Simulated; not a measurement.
# B2O3 (Cmc2_1): how G0W0 depends on its starting point, part 2 of 2

Aim: G0W0 for B2O3 (Cmc2_1) on several starting functionals, at one mesh, band count and screening cutoff.

G0W0 on several functionals, plane waves, PAW. Known limits of the many-body steps: not at the basis limit.

So far. Step 2 (G0W0 on LDA): The gap on the mesh goes from 8.39 eV to 11.09 eV, a correction of +2.70 eV. Between the two edge states, bare exchange in place of the xc potential would open the gap by 11.53 eV, and correlation takes back 8.83 eV.

In doubt: masses and optical values from hybrid runs of this build are listed as unsure (step 4), which bears on the screening that GW takes from such a start.

**3. G0W0 on r2SCAN**

The same correction from a different start measures what one shot leaves open.

This step: G0W0 on r2SCAN, plane waves, PAW; PAW set soft_1.

Input file input.yaml:

```yaml
crystal:
  lattice:
    - [3.9086529575, -2.3092248122, 0.0]
    - [3.9086529575, 2.3092248122, 0.0]
    - [0.0, 0.0, 4.1334285]
  atoms:
    - { symbol: B, position: [0.32444873, 0.00555993, 0.43220547] }
    - { symbol: B, position: [0.67555127, 0.99444007, 0.93220547] }
    - { symbol: B, position: [0.00555993, 0.32444873, 0.93220547] }
    - { symbol: B, position: [0.99444007, 0.67555127, 0.43220547] }
    - { symbol: O, position: [0.24511893, 0.75488107, 0.49981437] }
    - { symbol: O, position: [0.75488107, 0.24511893, 0.99981437] }
    - { symbol: O, position: [0.66052302, 0.92112219, 0.58158635] }
    - { symbol: O, position: [0.33947698, 0.07887781, 0.08158635] }
    - { symbol: O, position: [0.92112219, 0.66052302, 0.08158635] }
    - { symbol: O, position: [0.07887781, 0.33947698, 0.58158635] }
kpoints:
  mp_grid: { grid: [6, 6, 6] }
hamiltonian:
  xc: r2scan
  pseudopotentials: { kind: paw, paw: { folder: soft_1 } }
scf:
  occupations: { method: fixed }
gw:
  n_empty_bands: 190
  ecut_chi: 108
  qp_bands: [v3, c3]
  qp_kpoints: band_edges
  screening: { model: contour_deformation }
```

Launch:

```
> dft run input.yaml --threads 3 --pin off --max-ram 92160MiB --backend cuda --events-out ev --progress --plain --runs-dir out --devices 1 --max-vram 13GiB
```

Numbers of over 12 decimals in the logs are rounded to 6 here.

Log:

```text
GPUs: using 1 of 1 available (devices: 1).
[...]
GPU FFT provider: cuFFT
GPU libraries: cuBLAS 13.8.2, cuFFT 12.4.0, cuSOLVER 12.3.4
Crystal: 10 atoms, lattice volume = 74.616 Å³
Basis set: ecut = 500 eV, 1913 PW (Γ), exchange–correlation on 144×144×128 points (64 copies of the dense FFT grid, shifted against one another)
Bands: 34, of which v1, the nominal top of the filled ones, is band 24 counted from 1 (23 counted from 0)
Symmetry: 4 space group operations
[...]
k-points: 52 of 216 (time reversal used)
[...]
GPU buffer pool allocated for 41472 grid points (all kernels)
[...]
SCF iter   1: F=—  HF=-4048.984473 eV  |F-HF|=—  |Δ(HF+E_count)|=         —  Δρ=1.38e-1  dr2=1.09e1  dr2_τ=1.90e0  ethr=3.10e-3  ⟨swp⟩=4.1  Hψ=6744  notcnv=0  defer=353
[...]
SCF iter   8: F=-4047.478807 eV  HF=-4047.478807 eV  |F-HF|=4.21e-9  |Δ(HF+E_count)|=   2.95e-8  Δρ=4.65e-6  dr2=9.71e-9  dr2_τ=1.09e-9  ethr=2.08e-10  ⟨swp⟩=11.0  Hψ=8150  notcnv=0
SCF 1 converged in 8 iterations: F = -4047.478807 eV  dr2 = 9.71e-9
[...]
NSCF: frozen V_eff on 52 k-points, pencils in batches of 32, up to order 136
[...]
NSCF: frozen V_eff on 52 k-points
G₀W₀ screening: q 1/52
[... further progress lines ...]
[...]
SCF converged after 8 iterations
Free energy (F): -4047.478807 eV
[...]
Internal energy: -4047.478807 eV  (E = F + TS)
E sigma→0 (E₀):  -4047.478807 eV
Fermi energy:    5.428111 eV
[...]
--- Band table (eV; the first three rows and the last of 52) ---
  k-point 0: bands = [... 20 lower, 4.0049, 4.7995, 5.1125, 5.1575, 14.7982, 15.6040, 16.1373, 16.8857, ... 6 higher]
  k-point 1: bands = [... 20 lower, 4.3570, 4.4940, 5.1437, 5.2167, 15.2742, 15.8415, 16.3082, 16.8328, ... 6 higher]
  k-point 2: bands = [... 20 lower, 4.4473, 4.6976, 5.1885, 5.3826, 15.8542, 15.8918, 16.3247, 16.4328, ... 6 higher]
  k-point 51: bands = [... 20 lower, 4.1095, 4.1095, 4.8912, 4.8912, 15.8661, 15.8661, 15.9988, 15.9988, ... 6 higher]
[...]
0    22      4.7995   -26.9994     4.2791   -21.6419  0.8315     3.7149     3.7211  root
     0    23      5.1125   -27.0877     4.4524   -21.4660  0.8293     3.9355     3.9432  root
     0    24      5.1575   -27.1062     4.2460   -21.7734  0.8299     4.0642     4.0707  root
     0    25     14.7982    -8.4468    -4.0124   -13.5234  0.8745    15.8666    15.8623  root
     0    26     15.6040    -7.2777    -4.3632   -12.9483  0.8671    16.9183    16.9114  root
     0    27     16.1373    -6.7568    -4.4196   -12.3702  0.8695    17.3368    17.3310  root
     1    22      4.4940   -26.2230     4.2380   -20.7821  0.8300     3.2828     3.2911  root
     1    23      5.1437   -27.1006     4.2757   -21.7209  0.8296     4.0330     4.0398  root
[...]
51    24      4.8912   -26.8556     4.3979   -21.2791  0.8278     3.7046     3.7126  root
    51    25     15.8661    -8.4700    -4.5324   -14.4234  0.8637    17.2954    17.2870  root
    51    26     15.8661    -8.4700    -4.5324   -14.4234  0.8637    17.2954    17.2870  root
    51    27     15.9988    -9.0319    -4.4926   -14.9631  0.8618    17.4461    17.4374  root
```

It took 4 min on 1 × NVIDIA H100 80GB HBM3 (shared by 6 runs) with 3 threads of AMD EPYC 7R13 (Zen 3), shared host; peak memory 1.9 GiB.

Numbers from this step:

| Item | Value |
| --- | --- |
| bands summed | 214 |
| RPA ε∞ on this mesh (eigenvalues) | 2.685, 2.723, 2.787 |
| plane waves in the screening matrix | 191 |
| q-points in the mesh | 216 |
| G0W0 gap on the mesh | 11.52 eV |
| k of the valence top | 0.1667, -0.1667, 0.3333 |
| k of the conduction bottom | 0, 0, 0 |
| starting gap on the mesh | 9.370 eV |
| Z at the valence top | 0.8292 |
| Z at the conduction bottom | 0.8745 |
| least direct G0W0 gap on the computed points | 11.79 eV |

Against the run with 6×6×6 mesh, 190 empty bands, screening to 108 eV, PAW set soft_1 files on LDA, the gap moves by +0.43 eV, while the start moved by +0.98 eV.

**4. G0W0 on HSE06**

This step: G0W0 on HSE06, plane waves, PAW; PAW set soft_1.

input.yaml, as its differences from that of step 3:

```diff
@@ -19,3 +19,3 @@
 hamiltonian:
-  xc: r2scan
+  xc: hse06
   pseudopotentials: { kind: paw, paw: { folder: soft_1 } }
```

Log:

```text
GPUs: using 1 of 1 available (devices: 1).
[...]
davidson cushion auto → on  (no smearing: the cushion is to keep the highest requested band from converging to the state above it; pin scf.eigensolver.cushion to override)
[...]
GPU FFT provider: cuFFT
GPU libraries: cuBLAS 13.8.2, cuFFT 12.4.0, cuSOLVER 12.3.4
Crystal: 10 atoms, lattice volume = 74.616 Å³
Basis set: ecut = 420 eV, 1459 PW (Γ)
[...]
1    22      3.5831   -26.3023     3.9866   -21.7200  0.8424     2.9858     2.9874  root
     1    23      4.2428   -27.1313     4.0113   -22.6158  0.8422     3.7375     3.7386  root
[...]
51    24      3.9523   -26.8561     4.1342   -22.1580  0.8403     3.3869     3.3884  root
    51    25     16.1112    -8.3970    -4.4104   -14.1064  0.8730    17.4162    17.4102  root
    51    26     16.1112    -8.3970    -4.4104   -14.1064  0.8730    17.4162    17.4102  root
    51    27     16.2611    -8.9097    -4.3683   -14.5682  0.8715    17.5574    17.5513  root
[key lines of the parts left out:]
Free energy (F): -4036.860866 eV
Fermi energy:    4.492157 eV
```

Wall time 2.5 min (1 × NVIDIA H100 80GB HBM3 (shared by 6 runs) with 3 threads); peak memory 2.7 GiB; 3.9 min of CPU time.

Numbers from this step:

```yaml
bands_summed: 214
rpa_eps_infinity_on_this_mesh_eigenvalues: 2.547, 2.584, 2.634
plane_waves_in_the_screening_matrix: 191
g0w0_gap_on_the_mesh: 11.94 eV
k_of_the_valence_top: 0.1667, -0.1667, 0.3333
k_of_the_conduction_bottom: 0, 0, 0
starting_gap_on_the_mesh: 10.64 eV
least_direct_g0w0_gap_on_the_computed_points: 12.18 eV
```

Against the run with 6×6×6 mesh, 190 empty bands, screening to 108 eV, PAW set soft_1 files on r2SCAN, the gap moves by +0.42 eV, while the start moved by +1.27 eV.

**5. The starts together**

All on the 6×6×6 mesh with 190 empty bands and screening to 108 eV. Times are wall times on 1 × NVIDIA H100 80GB HBM3 (shared by 6 runs) with 3 threads of AMD EPYC 7R13 (Zen 3), shared host, good to a factor of about two.

| start | starting gap (eV) | shift (eV) | G0W0 gap (eV) | RPA ε∞ (harmonic mean) | Z (valence, conduction) | time |
| --- | --- | --- | --- | --- | --- | --- |
| LDA | 8.39 | +2.70 | 11.09 | 2.97 | 0.81, 0.86 | 91 s |
| r2SCAN | 9.37 | +2.15 | 11.52 | 2.73 | 0.83, 0.87 | 4 min |
| HSE06 | 10.64 | +1.29 | 11.94 | 2.59 | 0.84, 0.88 | 2.5 min |

The parts of the quasiparticle energy at the two band edges (eV; QP = start + Σx + Σc − Vxc):

| run | edge | start | Σx | Σc | Vxc | Z | QP |
| --- | --- | --- | --- | --- | --- | --- | --- |
| LDA | valence top | 5.58 | -27.46 | 4.63 | -21.62 | 0.81 | 4.37 |
| LDA | conduction bottom | 13.96 | -8.59 | -4.20 | -14.27 | 0.86 | 15.45 |
| r2SCAN | valence top | 5.43 | -27.57 | 4.44 | -22.05 | 0.83 | 4.35 |
| r2SCAN | conduction bottom | 14.80 | -8.45 | -4.01 | -13.52 | 0.87 | 15.86 |
| HSE06 | valence top | 4.49 | -27.55 | 4.18 | -22.90 | 0.84 | 4.02 |
| HSE06 | conduction bottom | 15.14 | -8.22 | -3.88 | -12.93 | 0.88 | 15.96 |

For a hybrid start, Vxc holds its share of exact exchange.

**6. Results**

```yaml
g0w0_lda: 11.09 eV (start 8.39 eV)
g0w0_r2scan: 11.52 eV (start 9.37 eV)
g0w0_hse06: 11.94 eV (start 10.64 eV)
known_limits: not at the basis limit
```

**Reading.** The starting gaps span 2.26 eV and the G0W0 gaps 0.85 eV. Between LDA and HSE06, 0.85 eV of the 2.26 eV survives, 38 %. HSE06 screens less than LDA (ε∞ 2.59 against 2.97). Of the 0.85 eV by which its G0W0 gap is higher, the correlation part gives +0.77 eV, and exchange with the one-particle terms, which follow the orbitals, +0.09 eV. The smallest correction, +1.29 eV, is on HSE06, the start nearest to reproducing itself. Bands and cutoff are finite, so the gap is not at the basis limit. The miss can reach some tenths of an eV and take either sign; the mesh is an error of its own.

[Paths, hosts, dates, memory and timing lines, banners, echoed tables and standing remarks are left out of the program output.]

[Logs are printed without paths, hosts, clocks, repeated set-up lines and the standing remarks that a program may print on its own settings, such as how far it seeks lower states.]

[Runs of the session that timed out or met a known fault of the program may be left out.]

[Cells called generated may have been cut or substituted from an entry of the Crystallography Open Database or the Materials Project.]

[Hosts, paths, dates, database ids (printed as entryN), source tags and the programs' standing remarks are cut or masked in the printed files.]
